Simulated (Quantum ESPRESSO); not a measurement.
# Monolayer T-PtSe2: surface electronic structure, part 10 of 12

Wanted: the bands by layer, the work function or ionisation potential, and valence spectra of monolayer T-PtSe2.

From the literature, measured:
- Band energy, conduction band minimum above the Fermi level, 1 ML: 0.24 eV (scanning tunnelling spectroscopy; MBE-grown monolayer islands on bilayer graphene; relative to Fermi level, set by substrate work function and charge transfer from graphene; average over islands). “Atomic-layer controlled THz Spintronic emission from Epitaxially grown Two dimensional PtSe2/ferromagnet heterostructures”, 2023, arxiv:2305.06895.
- Core-level shift, Se 3d shift between 1H and 1T PtSe2 (magnitude; sign not stated in text): 0.4 eV (in-situ synchrotron XPS; 1T monolayer on Pt(111) annealed at 400 C to the 1H/1T pattern; Mixed 1H/1T film with Se loss on Pt(111); new peaks assigned to 1H by analogy with MoTe2; sign of shift not stated.). “Intrinsically patterned two-dimensional materials for selective adsorption of molecules and nanoclusters”, 2020, arxiv:2004.02433.
- Band energy, valence band maximum of the first layer, energy below the Fermi level: 1.47 eV (scanning tunnelling spectroscopy; MBE-grown first layer on HOPG; 77 K; Relative to the Fermi level, which depends on substrate and doping; not an intrinsic band energy). “Precise Layer-Dependent Electronic Structure of MBE-Grown PtSe2”, 2021, arxiv:2105.03334.

Quantum ESPRESSO 7.5; DFT, PBE, plane waves, ultrasoft GBRV pseudopotentials, scalar-relativistic (the session's first sound run).

So far, gap on the k-mesh (eV): step 5 (relaxation) 1.66; step 6 (self-consistent run) 1.40; step 9 (with spin–orbit coupling: self-consistent run) 1.22; step 12 (with LDA: self-consistent run) 1.33.

**14. With LDA**

Level of this step: DFT, LDA, plane waves, ultrasoft GBRV pseudopotentials, scalar-relativistic (Quantum ESPRESSO).

The run is repeated with LDA on the same cell, to see how much the levels hang on the functional.

File bands.in:

```
&control
  calculation = 'bands'
  prefix = 'pes'
  outdir = './tmp'
  pseudo_dir = './pp'
  verbosity = 'high'
/
&system
  ibrav = 0
  nat = 3
  ntyp = 2
  ecutwfc = 40.0
  ecutrho = 200.0
  occupations = 'smearing'
  nbnd = 22
  smearing = 'fd'
  degauss = 0.00147
/
&electrons
  conv_thr = 3e-09
  mixing_beta = 0.3
  electron_maxstep = 120
  mixing_mode = 'local-TF'
  diago_full_acc = .true.
/
ATOMIC_SPECIES
Se 78.9710 se_lda_v1.uspp.F.UPF
Pt 195.0840 pt_lda_v1.4.uspp.F.UPF
CELL_PARAMETERS angstrom
 3.723999940 0.000000000 0.000000000
 -1.861999970 3.225077040 0.000000000
 0.000000000 0.000000000 17.531001550
ATOMIC_POSITIONS crystal
Se 0.333333330 0.666666670 0.574849780
Pt 0.000000000 0.000000000 0.500000000
Se 0.666666670 0.333333330 0.425150220
K_POINTS crystal
48
 0.33333333 0.33333333 0.00000000 1
 0.31666667 0.31666667 0.00000000 1
 0.30000000 0.30000000 0.00000000 1
 0.28333333 0.28333333 0.00000000 1
 0.26666667 0.26666667 0.00000000 1
 0.25000000 0.25000000 0.00000000 1
 ! [... 40 more points ...]
 0.36666667 0.26666667 0.00000000 1
 0.35000000 0.30000000 0.00000000 1
```

Run with:

```bash
$ OMP_NUM_THREADS=1 mpirun -n 8 pw.x -nk 8 -in bands.in > bands.out
```

Log:

```text
[banner, memory and clock lines left out]
Program PWSCF v.7.5 starts

          URL

     Atomic positions and unit cell read from directory:
     ./tmp/pes.save/

     Message from routine setup:
     using ibrav=0 with symmetry is DISCOURAGED, use correct ibrav instead

     G-vector sticks info

     bravais-lattice index     =            0
     lattice parameter (alat)  =       7.0373  a.u.
     unit-cell volume          =    1420.8659 (a.u.)^3
     number of atoms/cell      =            3
     number of atomic types    =            2
     number of electrons       =        28.00
     number of Kohn-Sham states=           22
     kinetic-energy cutoff     =      40.0000  Ry
     charge density cutoff     =     200.0000  Ry
     Exchange-correlation=  SLA  PZ   NOGX NOGC
                           (   1   1   0   0   0   0   0)

     celldm(1)=   7.037340  celldm(2)=   0.000000  celldm(3)=   0.000000
     celldm(4)=   0.000000  celldm(5)=   0.000000  celldm(6)=   0.000000

     crystal axes: (cart. coord. in units of alat)
               a(1) = (   1.000000   0.000000   0.000000 )
               a(2) = (  -0.500000   0.866025   0.000000 )
               a(3) = (   0.000000   0.000000   4.707573 )

     reciprocal axes: (cart. coord. in units 2 pi/alat)
               b(1) = (  1.000000  0.577351 -0.000000 )
               b(2) = (  0.000000  1.154701  0.000000 )
               b(3) = (  0.000000 -0.000000  0.212424 )

     PseudoPot. # 1 for Se read from file:
     ./pp/se_lda_v1.uspp.F.UPF
     Pseudo is Ultrasoft + core correction, Zval =  6.0
     Generated by new atomic code, or converted to UPF format
     Using radial grid of  877 points,  6 beta functions with:
                l(1) =   0
                l(2) =   0
                l(3) =   1
                l(4) =   1
                l(5) =   2
                l(6) =   2
     Q(r) pseudized with  8 coefficients,  rinner =    1.300   1.300   1.300
                                                       1.300   1.300

     PseudoPot. # 2 for Pt read from file:
     ./pp/pt_lda_v1.4.uspp.F.UPF
     Pseudo is Ultrasoft + core correction, Zval = 16.0
     Generated by new atomic code, or converted to UPF format
     Using radial grid of  985 points,  6 beta functions with:
                l(1) =   0
                l(2) =   0
                l(3) =   1
                l(4) =   1
                l(5) =   2
                l(6) =   2
     Q(r) pseudized with  8 coefficients,  rinner =    1.300   1.300   1.300
                                                       1.300   1.300

     atomic species   valence    mass     pseudopotential
     Se                6.00    78.97100     Se( 1.00)
     Pt               16.00   195.08400     Pt( 1.00)

     12 Sym. Ops., with inversion, found

                                    s                        frac. trans.

      isym =  1     identity

 cryst.   s( 1) = (     1          0          0      )
                  (     0          1          0      )
                  (     0          0          1      )

 cart.    s( 1) = (  1.0000000 -0.0000000  0.0000000 )
                  (  0.0000000  1.0000000  0.0000000 )
                  (  0.0000000  0.0000000  1.0000000 )

      isym =  2     180 deg rotation - cart. axis [1,0,0]

 cryst.   s( 2) = (     1          0          0      )
                  (    -1         -1          0      )
                  (     0          0         -1      )

 cart.    s( 2) = (  1.0000000  0.0000000  0.0000000 )
                  (  0.0000000 -1.0000000  0.0000000 )
                  (  0.0000000  0.0000000 -1.0000000 )

      isym =  3     120 deg rotation - cryst. axis [0,0,1]

 cryst.   s( 3) = (     0          1          0      )
                  (    -1         -1          0      )
                  (     0          0          1      )

 cart.    s( 3) = ( -0.5000000 -0.8660258  0.0000000 )
                  (  0.8660250 -0.5000000  0.0000000 )
                  (  0.0000000  0.0000000  1.0000000 )

      isym =  4     120 deg rotation - cryst. axis [0,0,-1]

 cryst.   s( 4) = (    -1         -1          0      )
                  (     1          0          0      )
                  (     0          0          1      )

 cart.    s( 4) = ( -0.5000000  0.8660258  0.0000000 )
                  ( -0.8660250 -0.5000000  0.0000000 )
                  (  0.0000000  0.0000000  1.0000000 )

      isym =  5     180 deg rotation - cryst. axis [0,1,0]

 cryst.   s( 5) = (    -1         -1          0      )
[...]
cart.    s( 5) = ( -0.5000000 -0.8660258  0.0000000 )
[...]
isym =  6     180 deg rotation - cryst. axis [1,1,0]

 cryst.   s( 6) = (     0          1          0      )
[...]
cart.    s( 6) = ( -0.5000000  0.8660258  0.0000000 )
[...]
isym =  7     inversion

 cryst.   s( 7) = (    -1          0          0      )
[...]
cart.    s( 7) = ( -1.0000000  0.0000000  0.0000000 )
[...]
isym =  8     inv. 180 deg rotation - cart. axis [1,0,0]

 cryst.   s( 8) = (    -1          0          0      )
[...]
cart.    s( 8) = ( -1.0000000 -0.0000000  0.0000000 )
[...]
isym =  9     inv. 120 deg rotation - cryst. axis [0,0,1]

 cryst.   s( 9) = (     0         -1          0      )
[...]
cart.    s( 9) = (  0.5000000  0.8660258  0.0000000 )
[...]
isym = 10     inv. 120 deg rotation - cryst. axis [0,0,-1]

 cryst.   s(10) = (     1          1          0      )
[...]
cart.    s(10) = (  0.5000000 -0.8660258  0.0000000 )
[...]
isym = 11     inv. 180 deg rotation - cryst. axis [0,1,0]

 cryst.   s(11) = (     1          1          0      )
                  (     0         -1          0      )
                  (     0          0          1      )

 cart.    s(11) = (  0.5000000  0.8660258  0.0000000 )
                  (  0.8660250 -0.5000000  0.0000000 )
                  (  0.0000000  0.0000000  1.0000000 )

      isym = 12     inv. 180 deg rotation - cryst. axis [1,1,0]

 cryst.   s(12) = (     0         -1          0      )
                  (    -1          0          0      )
                  (     0          0          1      )

 cart.    s(12) = (  0.5000000 -0.8660258  0.0000000 )
                  ( -0.8660250 -0.5000000  0.0000000 )
                  (  0.0000000  0.0000000  1.0000000 )

   Cartesian axes

     site n.     atom                  positions (alat units)
         1        Se     tau(   1) = (  -0.0000000   0.5773500   2.7061473  )
[...]
k(   10) = (   0.1833333   0.3175428   0.0000000), wk =   0.0416667
        k(   11) = (   0.1666667   0.2886753   0.0000000), wk =   0.0416667
        k(   12) = (   0.1500000   0.2598077   0.0000000), wk =   0.0416667
        k(   13) = (   0.1333333   0.2309402   0.0000000), wk =   0.0416667
        k(   14) = (   0.1166667   0.2020727   0.0000000), wk =   0.0416667
        k(   15) = (   0.1000000   0.1732052   0.0000000), wk =   0.0416667
        k(   16) = (   0.0833333   0.1443376   0.0000000), wk =   0.0416667
[...]
cryst. coord.
[...]
k(   41) = (   0.4666667   0.0666667   0.0000000), wk =   0.0416667
        k(   42) = (   0.4500000   0.1000000   0.0000000), wk =   0.0416667
        k(   43) = (   0.4333333   0.1333333   0.0000000), wk =   0.0416667
        k(   44) = (   0.4166667   0.1666667   0.0000000), wk =   0.0416667
        k(   45) = (   0.4000000   0.2000000   0.0000000), wk =   0.0416667
        k(   46) = (   0.3833333   0.2333333   0.0000000), wk =   0.0416667
        k(   47) = (   0.3666667   0.2666667   0.0000000), wk =   0.0416667
        k(   48) = (   0.3500000   0.3000000   0.0000000), wk =   0.0416667

     Dense  grid:    67793 G-vectors     FFT dimensions: (  32,  32, 150)

     Smooth grid:    48499 G-vectors     FFT dimensions: (  30,  30, 135)

     Dynamical RAM for                 wfc:       2.04 MB

     Dynamical RAM for     wfc (w. buffer):       2.04 MB

     Dynamical RAM for           str. fact:       2.07 MB

     Dynamical RAM for           local pot:       0.00 MB

     Dynamical RAM for          nlocal pot:       5.00 MB

     Dynamical RAM for                qrad:       2.27 MB

     Dynamical RAM for          rho,v,vnew:       6.62 MB

     Dynamical RAM for           G-vectors:       4.25 MB

     Dynamical RAM for          h,s,v(r/c):       0.09 MB

     Dynamical RAM for          <psi|beta>:       0.02 MB

     Dynamical RAM for                 psi:       4.08 MB

     Dynamical RAM for                hpsi:       4.08 MB

     Dynamical RAM for                spsi:       4.08 MB

     Dynamical RAM for      wfcinit/wfcrot:       4.09 MB

     Dynamical RAM for           addusdens:      25.21 MB

     The potential is recalculated from file :
     ./tmp/pes.save/charge-density

     negative rho (up, down):  1.715E-01 0.000E+00
     Starting wfcs are   20 randomized atomic wfcs +    2 random wfcs

     Band Structure Calculation
     Davidson diagonalization with overlap

     Computing kpt #:     1  of     6 on this pool

     Computing kpt #:     2  of     6 on this pool

     Computing kpt #:     3  of     6 on this pool

     Computing kpt #:     4  of     6 on this pool

     Computing kpt #:     5  of     6 on this pool

     Computing kpt #:     6  of     6 on this pool
     c_bands:  1 eigenvalues not converged

     ethr =  1.07E-11,  avg # of iterations = 85.0

     End of band structure calculation

          k = 0.3333 0.5774 0.0000 (  6111 PWs)   bands (ev):

   -54.1271 -54.1271 -54.0579 -13.7941 -13.7941  -6.6812  -6.2727  -6.2727
    -4.8309  -4.8309  -3.8883  -3.6519  -2.3374  -2.3374   0.3630   0.3630
     4.6282   6.7111   6.7111   7.3329   7.5166   8.1670

          k = 0.3167 0.5485 0.0000 (  6111 PWs)   bands (ev):

   -54.1276 -54.1264 -54.0579 -13.8058 -13.7903  -6.7262  -6.2603  -6.2175
    -4.8611  -4.8202  -3.8740  -3.6433  -2.4254  -2.2517   0.2772   0.4644
     4.6198   6.4734   6.8629   7.4264   7.4794   7.9828

          k = 0.3000 0.5196 0.0000 (  6109 PWs)   bands (ev):

   -54.1280 -54.1258 -54.0579 -13.8361 -13.7856  -6.7957  -6.2437  -6.1012
    -4.9125  -4.8281  -3.8284  -3.6092  -2.5306  -2.1503   0.2044   0.5750
     4.6047   6.1783   7.0041   7.3545   7.5579   7.8152

          k = 0.2833 0.4907 0.0000 (  6105 PWs)   bands (ev):

   -54.1283 -54.1252 -54.0579 -13.8864 -13.7798  -6.8383  -6.2272  -5.9818
    -4.9775  -4.8542  -3.7543  -3.5417  -2.6397  -2.0389   0.1472   0.6778
     4.5931   5.9018   6.9731   7.2883   7.6135   7.7083

          k = 0.2667 0.4619 0.0000 (  6093 PWs)   bands (ev):

   -54.1284 -54.1246 -54.0580 -13.9568 -13.7729  -6.8401  -6.2158  -5.8818
    -5.0435  -4.8932  -3.6657  -3.4388  -2.7319  -1.9236   0.1071   0.7567
     4.5903   5.6654   6.7007   7.3674   7.5795   7.6152

          k = 0.2500 0.4330 0.0000 (  6077 PWs)   bands (ev):

   -54.1283 -54.1239 -54.0581 -14.0461 -13.7651  -6.7998  -6.2154  -5.8124
    -5.0965  -4.9387  -3.5897  -3.3026  -2.7753  -1.8100   0.0853   0.7984
     4.5987   5.4767   6.3870   7.2495   7.4969   7.6390

          k = 0.2333 0.4041 0.0000 (  6087 PWs)   bands (ev):

   -54.1281 -54.1233 -54.0582 -14.1517 -13.7563  -6.7212  -6.2300  -5.7782
    -5.1252  -4.9864  -3.5567  -3.1363  -2.7369  -1.7033   0.0830   0.7943
     4.6197   5.3352   6.0736   6.9871   7.3083   7.4709

          k = 0.2167 0.3753 0.0000 (  6077 PWs)   bands (ev):

   -54.1277 -54.1228 -54.0583 -14.2701 -13.7469  -6.6125  -6.2602  -5.7769
    -5.1239  -5.0339  -3.5680  -2.9438  -2.6157  -1.6081   0.1027   0.7429
     4.6539   5.2313   5.7708   6.7044   7.0479   7.4304

          k = 0.2000 0.3464 0.0000 (  6083 PWs)   bands (ev):

[...]
4.7020   5.1483   5.4826   6.4254   6.8166   7.4487

          k = 0.1833 0.3175 0.0000 (  6075 PWs)   bands (ev):

[...]
4.7633   5.0672   5.2112   6.1571   6.6191   7.3982

          k = 0.1667 0.2887 0.0000 (  6063 PWs)   bands (ev):

[...]
4.8270   4.9671   4.9744   5.9030   6.4427   7.0954

          k = 0.1500 0.2598 0.0000 (  6059 PWs)   bands (ev):

[...]
4.6924   4.8657   4.9462   5.6682   6.2577   6.8456

          k = 0.1333 0.2309 0.0000 (  6059 PWs)   bands (ev):

[...]
4.4639   4.7449   5.0223   5.4726   6.0332   6.6710

          k = 0.1167 0.2021 0.0000 (  6043 PWs)   bands (ev):

[...]
4.2386   4.6192   5.0149   5.3963   5.7693   6.5596

          k = 0.1000 0.1732 0.0000 (  6033 PWs)   bands (ev):

[...]
4.0156   4.4957   4.8793   5.4777   5.4848   6.4829

          k = 0.0833 0.1443 0.0000 (  6019 PWs)   bands (ev):

[...]
3.7933   4.3794   4.7155   5.1932   5.6041   6.4222

[...]
k = 0.4667 0.3464 0.0000 (  6092 PWs)   bands (ev):

[...]
3.3453   4.9418   6.3088   6.8221   7.3375   7.4953

          k = 0.4500 0.3753 0.0000 (  6077 PWs)   bands (ev):

[...]
3.5200   5.2198   6.4431   6.8538   7.1836   7.5680

          k = 0.4333 0.4041 0.0000 (  6077 PWs)   bands (ev):

[...]
3.7416   5.5236   6.6437   6.8350   7.0678   7.6745

          k = 0.4167 0.4330 0.0000 (  6081 PWs)   bands (ev):

[...]
3.9861   5.8138   6.7000   6.9085   7.0995   7.8215

          k = 0.4000 0.4619 0.0000 (  6097 PWs)   bands (ev):

   -54.1292 -54.1242 -54.0579 -13.8707 -13.8014  -7.1171  -6.2363  -5.5597
    -4.9046  -4.8651  -3.7663  -3.6597  -2.5373  -2.2753   0.3662   0.7410
     4.2228   6.0759   6.5654   7.1924   7.2091   8.0178

          k = 0.3833 0.4907 0.0000 (  6109 PWs)   bands (ev):

   -54.1287 -54.1250 -54.0579 -13.8403 -13.8005  -6.9902  -6.2602  -5.7777
    -4.8941  -4.8635  -3.8083  -3.6495  -2.4954  -2.2412   0.2801   0.6522
     4.4186   6.3148   6.4926   7.3025   7.4970   8.1744

          k = 0.3667 0.5196 0.0000 (  6115 PWs)   bands (ev):

   -54.1282 -54.1257 -54.0579 -13.8149 -13.7990  -6.8576  -6.2741  -6.0021
    -4.8811  -4.8354  -3.8472  -3.6453  -2.4544  -2.2415   0.2561   0.5560
     4.5491   6.5003   6.5341   7.4082   7.7078   7.8881

          k = 0.3500 0.5485 0.0000 (  6115 PWs)   bands (ev):

   -54.1277 -54.1264 -54.0579 -13.7982 -13.7969  -6.7374  -6.2779  -6.1877
    -4.8547  -4.8233  -3.8766  -3.6482  -2.4043  -2.2745   0.2881   0.4577
     4.6126   6.5813   6.7091   7.4827   7.4866   7.9914

     XML data file, pseudopotentials, collected wavefunctions

                                        0.00s GPU  (     624 calls)
```

Run time: 25 s. Hardware: 8 MPI ranks of Arm Neoverse V2, shared host; 3.3 min of CPU time.

A(k,E), total over k along the path and E. Zero: valence-band maximum.

Ten even steps from '_' (0.04 eV⁻¹) to '@' (3.84 eV⁻¹), each cell a mean:
```
____________________::------::________..::--------..________
________________________..__________________________________
________________________..__________________________________
__________________..--++****--::..........::::::..__________
__..::::::..__..----==..__..--::::::::::--======++++--::..__
**++--::--==**++----..________::..__..::--..______..--++++**
....::::::........______________::----..________________....
____________________________________________________________
________..::::--==++++++++++++++==--..______________________
....::----::==####**++++==++++**##%%##==::______________....
**++::..::++==..____..::--::..____..--++++==::....--++******
..::--==++::______..----::----::______::====++****==::::....
--==++++==--------::..______..::----::::==**%%@@##++====----
====::..............--==++==--::....::--========++++========
==--::........--****++------==++++------::........--==--====
====++********==::______________::----------==++******++====
....--======--::....____________..::==----====----::--==::..
##**++==++**####%%####******####%%####**++------------==**##
====------::::::----==++++++==----::::--::..________..::--==
________________________________________..----::::----::____
______________________________________________....__________
____________________________________________________________
```
Columns: k along the path (Å⁻¹) from 0 to 2.66; rows upwards: E (eV) from -7.25 to 4.80.

Peaks of A(k,E) at the labelled points: for each region the eleven nearest the zero at most, each over 6 % of that point's highest, and the highest may be left out; weight and spread sum the levels within three half widths or 0.3 eV, so near peaks share levels. Peaks of the spectral function, the first 40 of 66 rows:

```
point  weight on  E (eV)  A (1/eV)  weight near the peak  rms spread of levels (eV)
    K      total   -5.27      2.68                     3                      0.193
    K      total   -4.89     4.564                     3                      0.193
    K      total   -3.45     4.395                     2                          0
    K      total   -2.47     2.942                     2                      0.118
    K      total   -2.29     2.924                     2                      0.118
    K      total   -0.95     4.329                     2                          0
    K      total    1.75     4.271                     2                          0
    K        top   -5.29     0.108                  0.11                      0.197
    K        top   -4.89     0.164                  0.11                      0.197
    K        top   -3.45     0.438                 0.203                          0
    K        top   -2.27     0.218                   0.1                      0.053
    K        top   -0.95     0.391                 0.181                          0
    K        top    1.75     0.547                 0.257                          0
    K     middle   -5.27     2.154                 2.465                      0.191
    K     middle   -4.89     3.789                 2.465                      0.191
    K     middle   -3.45     3.143                 1.423                          0
    K     middle   -2.49     2.559                 1.564                      0.115
    K     middle   -0.95     3.252                 1.503                          0
    K     middle    1.75     2.693                  1.26                          0
    Γ      total   -5.09     6.379                     3                      0.007
    Γ      total   -2.83     4.318                     2                          0
    Γ      total   -1.23     2.365                     1                          0
    Γ      total   -0.63     2.503                     1                          0
    Γ      total   -0.01     4.417                     2                          0
    Γ      total    2.97     4.295                     2                          0
    Γ      total    4.45     2.303                     1                          0
    Γ        top   -5.09     0.341                  0.16                      0.005
    Γ        top   -1.23     0.263                 0.107                          0
    Γ        top   -0.65     0.524                 0.233                          0
    Γ        top   -0.01     0.333                 0.142                          0
    Γ        top    2.97     0.379                 0.174                          0
    Γ        top    4.45     0.606                 0.274                          0
    Γ     middle   -5.09      5.25                  2.47                      0.007
    Γ     middle   -2.83     4.223                 1.966                          0
    Γ     middle   -1.23     1.656                 0.711                          0
    Γ     middle   -0.63      1.26                 0.469                          0
    Γ     middle   -0.01     2.877                  1.31                          0
    Γ     middle    2.97     2.696                 1.261                          0
    Γ     middle    4.45     0.774                 0.328                          0
    M      total   -6.11     2.176                     1                          0
```

Levels are drawn here with a half width of 0.15 eV, so heights of A(k,E) don't compare between steps with other widths.

(Continued in part 11 of 12.)

[Logs are printed without paths, hosts, clocks, repeated set-up lines and the standing remarks that a program may print on its own settings, such as how far it seeks lower states.]

[Hosts, paths, dates, database ids (printed as entryN), source tags and the programs' standing remarks are cut or masked in the printed files.]

[Maps of the electrostatic potential energy from the unnamed code leave out the sawtooth potential of an applied field or a dipole correction, so their vacuum need not be flat; work functions include it.]
